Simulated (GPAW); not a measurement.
## Quasiparticle gap of Rb2Te (Fm-3m) in GPAW

Wanted: ground state, empty states, screening and self-energy for Rb2Te (Fm-3m).

Method: LDA and many-body steps on it, plane waves, in GPAW 26.7.0.

Most raw output is cut from this account.

### 1. The structure

Symmetry: Fm-3m, No. 225, cubic system. The conventional cell has a = 8.562 Å, b = 8.562 Å, c = 8.562 Å, α = 90.00°, β = 90.00°, γ = 90.00°. Nearest to Rb lie 4 Te at 3.71 Å. Nearest to Te lie 8 Rb at 3.71 Å. Farther neighbours and most contacts between anions are not listed.

The cell and positions are those that the Materials Project relaxed with its own functionals (PBE, PBE+U or r2SCAN), kept fixed. Spin-orbit coupling is left out unless a step names it.

### 2. Ground state

This step: GPAW 26.7.0; DFT, LDA, plane waves, PAW.

The ground-state density comes first.

Contents of run.py:

```python
import json
import numpy as np
from gpaw.mpi import world
from ase import Atoms
from gpaw import GPAW, PW, FermiDirac

atoms = Atoms(['Rb', 'Rb', 'Te'],
    cell=[[0.0000000000, 4.2811044290, 4.2811044290],
      [4.2811044290, 0.0000000000, 4.2811044290],
      [4.2811044290, 4.2811044290, 0.0000000000]],
    scaled_positions=[[0.2500000000, 0.2500000000, 0.2500000000],
      [0.7500000000, 0.7500000000, 0.7500000000],
      [0.0000000000, 0.0000000000, 0.0000000000]],
    pbc=(True, True, True))
calc = GPAW(mode=PW(450),
    xc='LDA',
    kpts={'size': (6, 6, 6), 'gamma': True},
    occupations=FermiDirac(0.001),
    nbands=-7,
    convergence={'density': 1e-6, 'bands': -3},
    maxiter=100,
    txt='gs.txt')
atoms.calc = calc
res = {'energy': atoms.get_potential_energy()}
kpts = calc.get_ibz_k_points()
res['kpts'] = kpts
res['eigenvalues'] = [calc.get_eigenvalues(kpt=k) for k in range(len(kpts))]
res['n_electrons'] = calc.get_number_of_electrons()
calc.write('gs.gpw')

if world.rank == 0:
    with open('result.json', 'w') as f:
        json.dump(res, f, default=lambda x: x.tolist())
```

Run with:

```sh
$ mpirun -n 4 gpaw python run.py
```

The job ended after 6.9 s (4 MPI ranks of Arm Neoverse V2, shared host; peak memory 0.71 GiB; 27 s of CPU time).

Numbers from this step:

- total energy: -8.936 eV
- gap: 1.654 eV
- k of the valence top: 0.5, 0.5, 0
- k of the conduction bottom: 0, 0, 0
- least direct gap: 1.857 eV

The gap is indirect, with the least direct gap 0.20 eV higher.

### 3. Empty states on the mesh, 2×2×2 mesh, 538 bands

The sums over transitions need many empty states on a uniform mesh; this step solves for them.

Contents of run.py:

```python
import json
import numpy as np
from gpaw.mpi import world
from gpaw import GPAW

calc = GPAW('gs.gpw').fixed_density(kpts={'size': (2, 2, 2), 'gamma': True},
    parallel={'domain': 1, 'band': 1},
    txt='nscf.txt')
calc.diagonalize_full_hamiltonian(nbands=538)
calc.write('full.gpw', mode='all')
res = {}
kpts = calc.get_ibz_k_points()
res['kpts'] = kpts
res['eigenvalues'] = [calc.get_eigenvalues(kpt=k) for k in range(len(kpts))]
res['n_electrons'] = calc.get_number_of_electrons()

if world.rank == 0:
    with open('result.json', 'w') as f:
        json.dump(res, f, default=lambda x: x.tolist())
```

Run with:

```sh
$ mpirun -n 3 gpaw python run.py
```

Wall time 36 s (3 MPI ranks); peak memory 2.8 GiB; 1.8 min of CPU time.

Numbers from this step:

* gap: 1.654 eV
* k of the valence top: 0.5, 0.5, 0
* k of the conduction bottom: 0, 0, 0
* least direct gap: 1.857 eV
* k points computed: 3
* lowest point of the top converged band, above the valence top: 124.3965 eV

On this mesh the gap is 1.654 eV.

### 4. Screening and self-energy, 2×2×2 mesh, 245 bands, screening to 78 eV

G0W0 replaces the xc potential by the self-energy, built once from these orbitals. Only a window of levels is corrected, while the sums run over the empty bands that the input names.

This step: G0W0 on LDA, plane waves, PAW.

Contents of run.py:

```python
import json
import numpy as np
from gpaw.mpi import world
from gpaw.response.g0w0 import G0W0

gw = G0W0('full.gpw',
    filename='gw',
    kpts=[0, 1],
    bands=(10, 14),
    ecut=78,
    nbands=245,
    integrate_gamma='WS',
    ppa=True)
gw.calculate()
res = {mode: {k: v for k, v in r.items() if k != 'sigma_eskwn'}
       for mode, r in gw.all_results.items()}

if world.rank == 0:
    with open('result.json', 'w') as f:
        json.dump(res, f, default=lambda x: x.tolist())
```

Run with:

```sh
$ mpirun -n 4 gpaw python run.py
```

Wall time 18 s (4 MPI ranks); peak memory 1.7 GiB; 70 s of CPU time.

Numbers from this step:

| Item | Value |
| --- | --- |
| G0W0 gap on the points computed | 3.126 eV |
| least direct G0W0 gap on the computed points | 3.347 eV |
| Z at the valence top | 0.7940 |
| Z at the conduction bottom | 0.8351 |
| starting gap on the mesh | 1.654 eV |
| k of the valence top | 0.5, 0.5, 0 |
| k of the conduction bottom | 0, 0, 0 |

The gap on the mesh goes from 1.65 eV to 3.13 eV, a correction of +1.47 eV.

Limits: finite bands, cutoff and mesh; no spin-orbit coupling; coarse k mesh. v1 is the top filled band, c1 the lowest empty one. The levels before and after the correction (eV, zero at the valence-band top of each column):

```
           conduction bottom  valence top
Kohn-Sham               1.65         0.00
     G0W0               3.13         0.00
```

```
                       level  energy (eV)
Kohn-Sham            Γ v2-v1       -0.203
Kohn-Sham               Γ c1        1.654
Kohn-Sham               Γ c2        4.254
Kohn-Sham  (0.5 0.5 0) v2-v1        0.000
Kohn-Sham     (0.5 0.5 0) c1        2.846
Kohn-Sham     (0.5 0.5 0) c2        3.772
     G0W0            Γ v2-v1       -0.220
     G0W0               Γ c1        3.126
     G0W0               Γ c2        6.047
     G0W0  (0.5 0.5 0) v2-v1        0.000
     G0W0     (0.5 0.5 0) c1        4.174
     G0W0     (0.5 0.5 0) c2        5.481
```

### 5. Where the time went

Times are wall times on the hardware named with each run, good to a factor of about two.

```csv
step,time,share,memory (GiB)
ground state,6.9 s,11 %,0.71
empty states on the mesh,36 s,60 %,2.8
screening and self-energy,18 s,29 %,1.7
```

### 6. Results

- LDA gap: 1.65 eV, indirect
- G0W0 gap on the mesh: 3.13 eV
- GW settings: 2×2×2 mesh, 245 bands, screening to 78 eV, Godby-Needs plasmon pole
- known limits: not at the basis limit; no spin-orbit coupling; coarse k mesh

In words: G0W0 moves the gap on the mesh from 1.65 eV to 3.13 eV (+1.47 eV), with Z of 0.79 and 0.84 at the edges. Only 2 of the mesh's irreducible points were corrected, so a valley elsewhere could overtake. The dearest step here is «empty states on the mesh». Bands and cutoff are finite, so the gap is not at the basis limit. The miss can reach some tenths of an eV and take either sign; the mesh is an error of its own. These stock PAW sets were not made for GW; the filled d or f shell of Te lies in the frozen core, which bears on start and correction. In the G0W0 run levels were corrected at 2 k points alone, so a gap called «on the mesh» is the least over those, and an edge elsewhere would be missed. The 2×2×2 mesh is coarse for this cell, which bears on the long-range parts of exchange and screening. The many-body steps are scalar-relativistic: spin-orbit coupling is not in them.

[Paths, hosts, dates, memory and timing lines, banners, echoed tables and standing remarks are left out of the program output.]

[Logs are printed without paths, hosts, clocks, repeated set-up lines and the standing remarks that a program may print on its own settings, such as how far it seeks lower states.]

[Runs of the session that timed out or met a known fault of the program may be left out.]

[Hosts, paths, dates, database ids (printed as entryN), source tags and the programs' standing remarks are cut or masked in the printed files.]
